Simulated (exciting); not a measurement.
Consider Lu2SeO2, space group P-3m1.

```cif
data_structure
_symmetry_space_group_name_H-M 'P 1'
_symmetry_Int_Tables_number 1
_cell_length_a 3.7161
_cell_length_b 3.7161
_cell_length_c 6.6468
_cell_angle_alpha 90.000
_cell_angle_beta 90.000
_cell_angle_gamma 120.000
_cell_volume 79.49
loop_
_atom_site_label
_atom_site_type_symbol
_atom_site_fract_x
_atom_site_fract_y
_atom_site_fract_z
_atom_site_occupancy
Lu1 Lu 0.66667 0.33333 0.70680 1
Lu2 Lu 0.33333 0.66667 0.29320 1
Se3 Se 0.00000 0.00000 0.00000 1
O4 O 0.66667 0.33333 0.37490 1
O5 O 0.33333 0.66667 0.62510 1
```

Absorber: atom 3, with 6 Lu at 2.90 Å, 6 O at 3.29 Å and 6 Se at 3.72 Å (18-fold, site symmetry -3m). Method: exciting, all-electron LAPW+lo, LDA, exchange and screened direct term (singlet BSE), 4×4×2 shifted k points, 38 conduction bands, |G+q| up to 3 bohr⁻¹, full RPA screening with nempty = 65, Lorentzian half width 1.17 eV.

**Question.** What does the Se K spectrum look like, and is there a bound core exciton?

Bound core exciton? Undecided on this mesh: the first bright state (over 5 % of the brightest) lies at 0.24 eV from the Kohn–Sham onset and at -0.13 eV from the lowest bare transition of its own mesh; weaker or dark states reach down to -0.22 eV. Maxima (height): 4.8 eV (1.00) and 19.2 eV (0.27).

Energy from the Kohn–Sham onset, core level to the lowest empty state found on the meshes used; Im ε in relative units:

```
E (eV)  Im ε
  -6.0  0.03
  -5.5  0.03
  -5.0  0.03
  -4.5  0.04
  -4.0  0.04
  -3.5  0.05
  -3.0  0.06
  -2.5  0.07
  -2.0  0.08
  -1.5  0.10
  -1.0  0.12
  -0.5  0.16
   0.0  0.22
   0.5  0.28
   1.0  0.37
   1.5  0.47
   2.0  0.55
   2.5  0.61
   3.0  0.67
   3.5  0.74
   4.0  0.84
   4.5  0.97
   5.0  0.99
   5.5  0.88
   6.0  0.74
   6.5  0.65
   7.0  0.59
   7.5  0.54
   8.0  0.49
   8.5  0.44
   9.0  0.39
   9.5  0.35
  10.0  0.31
  10.5  0.30
  11.0  0.30
  11.5  0.30
  12.0  0.29
  12.5  0.28
  13.0  0.26
  13.5  0.25
  14.0  0.24
  14.5  0.23
  15.0  0.23
  15.5  0.23
  16.0  0.23
  16.5  0.24
  17.0  0.25
  17.5  0.25
  18.0  0.25
  18.5  0.26
  19.0  0.27
  19.5  0.26
  20.0  0.25
  20.5  0.23
  21.0  0.20
  21.5  0.19
  22.0  0.18
```

A mesh of 32 points doesn't converge binding energies, and fine structure above the first lines is partly noise of the mesh. The kernel cutoff is low for a compact core orbital, so the effect of exchange is a lower bound. The zero comes from the unshifted 5×5×2 ground-state mesh; it is exact only where the band minimum lies on that mesh. The Kohn–Sham onset, 12474 eV, is no photon energy (tabulated edge of the element: 12658 eV): the scale needs a rigid shift. Bands and screening come from semilocal DFT, whose small gap overscreens. Vibrations and energy-dependent lifetimes are left out. The structure is a Materials Project entry, computed there, and may be a hypothetical form.

Measured cost of this study's runs, whether or not they are used above (exciting, LDA, LAPW, Lu2SeO2, 5 atoms), all on 4 MPI ranks of Intel Xeon at 2.70GHz, shared host:

| run | k-mesh | empty bands | runs | wall time |
| --- | --- | --- | --- | --- |
| SCF | 5×5×2 | – | 2 | 63 to 76 s each |
| core-level BSE | 4×4×2 | 38 | 1 | 16 min |

Each time is that of one step. Some steps read the files of earlier runs, which need not all be listed here.

[Banner, clock and machine lines of the logs are left out without a mark of their own.]

[Logs are printed without paths, hosts, clocks, repeated set-up lines and the standing remarks that a program may print on its own settings, such as how far it seeks lower states.]

[Hosts, paths, dates, database ids (printed as entryN), source tags and the programs' standing remarks are cut or masked in the printed files.]
